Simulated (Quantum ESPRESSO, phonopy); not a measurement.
# SiO2: energy less the reference against volume, fitted and tested on a withheld row

System: SiO2, 3 Si and 6 O in the cell, space group P3_221. From the study “Grüneisen parameters and expansion of SiO2 (P3_221)”.

Method: DFT PBE, scalar-relativistic, plane waves, GBRV ultrasoft pseudopotentials (Quantum ESPRESSO 7.5). Settings shared by all rows: cutoff 45 Ry. Imaginary modes appear at V/V0 = 0.97, 0.985, 1, 1.015, 1.03 and 1.05, so too few stable volumes remain for a free-energy fit. The printed pressures lie 0.11 GPa below −dE/dV of the same runs on average, in a series that spans 2.4 GPa: energy and stress disagree, as they do when the basis is incomplete, so the pressures are not converged. The supercell is small, so only a few wavevectors are exact.

The table, with one value held back:

```tsv
volume (Å³/atom)	energy less the reference (meV/atom)
12.972	1.425
13.172	?
13.373	0.000
13.574	0.217
13.774	0.981
14.042	2.775
```

Fit the rows given and predict the energy less the reference at volume = 13.172 Å³/atom.

**Law.** Energy against volume follows the Birch–Murnaghan form, which is a polynomial in the Eulerian strain: second order (which fixes B′ at 4), a parabola in t = (V/13.574)^(−2/3) − 1. In symbols, E = c0 + c1 t + c2 t², with energy less the reference in meV/atom.

**Fit.** Least squares on 5 rows gives c0 = 0.2157, c1 = -49.8394 and c2 = 2903.72.

```tsv
volume (Å³/atom)	t	computed	fit	computed − fit
12.972	0.030704	1.425	1.4229	0.0021
13.373	0.0099953	0.000	0.0076	-0.0076
13.574	0	0.217	0.2157	0.0013
13.774	-0.0097037	0.981	0.9727	0.0083
14.042	-0.022344	2.775	2.7791	-0.0041
```

The slope vanishes at t = 0.008582, so the minimum lies at V = 13.574 × (1 + t)^(−3/2) = 13.4 Å³/atom. There B = V d²E/dV² = (4/9)(1 + t)² (d²E/dt²) / V = 31.4 GPa.

**Prediction.** At volume = 13.172 Å³/atom, t = 0.020244, so the law predicts 0.3968 meV/atom. The computed value is 0.386 meV/atom, 0.0108 below the prediction. The row lies between fitted rows, so this is an interpolation. The miss is 2 times the rms residual of the fit, 0.0055.

Measured cost of this study's runs, whether or not they are used above (PBE, SiO2, 9 atoms, cutoff 45 Ry), on shared hosts:

| program | run | k-mesh | supercell | hardware | runs | wall time |
| --- | --- | --- | --- | --- | --- | --- |
| Quantum ESPRESSO's pw.x | SCF | 6×6×4 | – | 8 MPI ranks of Arm Neoverse V2 | 7 | 7.8 to 14 s each |
| Quantum ESPRESSO's pw.x | cell relaxation | 6×6×4 | – | 8 MPI ranks of Arm Neoverse V2 | 6 | 2 to 2.7 min each |
| Quantum ESPRESSO's ph.x | phonons by linear response | 6×6×4 | – | 8 MPI ranks of Arm Neoverse V2 | 6 | 17 to 18 min each |
| Quantum ESPRESSO's pw.x | SCF | 4×4×3 | 1×1×1 | 2 MPI ranks of Arm Neoverse V2 | 7 | 44 to 49 s each |

Each time is that of one step. Some steps read the files of earlier runs, which need not all be listed here.

[Logs are printed without paths, hosts, clocks, repeated set-up lines and the standing remarks that a program may print on its own settings, such as how far it seeks lower states.]

[Hosts, paths, dates, database ids (printed as entryN), source tags and the programs' standing remarks are cut or masked in the printed files.]

[A step with changed settings may run another functional than the one named; its input shows which.]
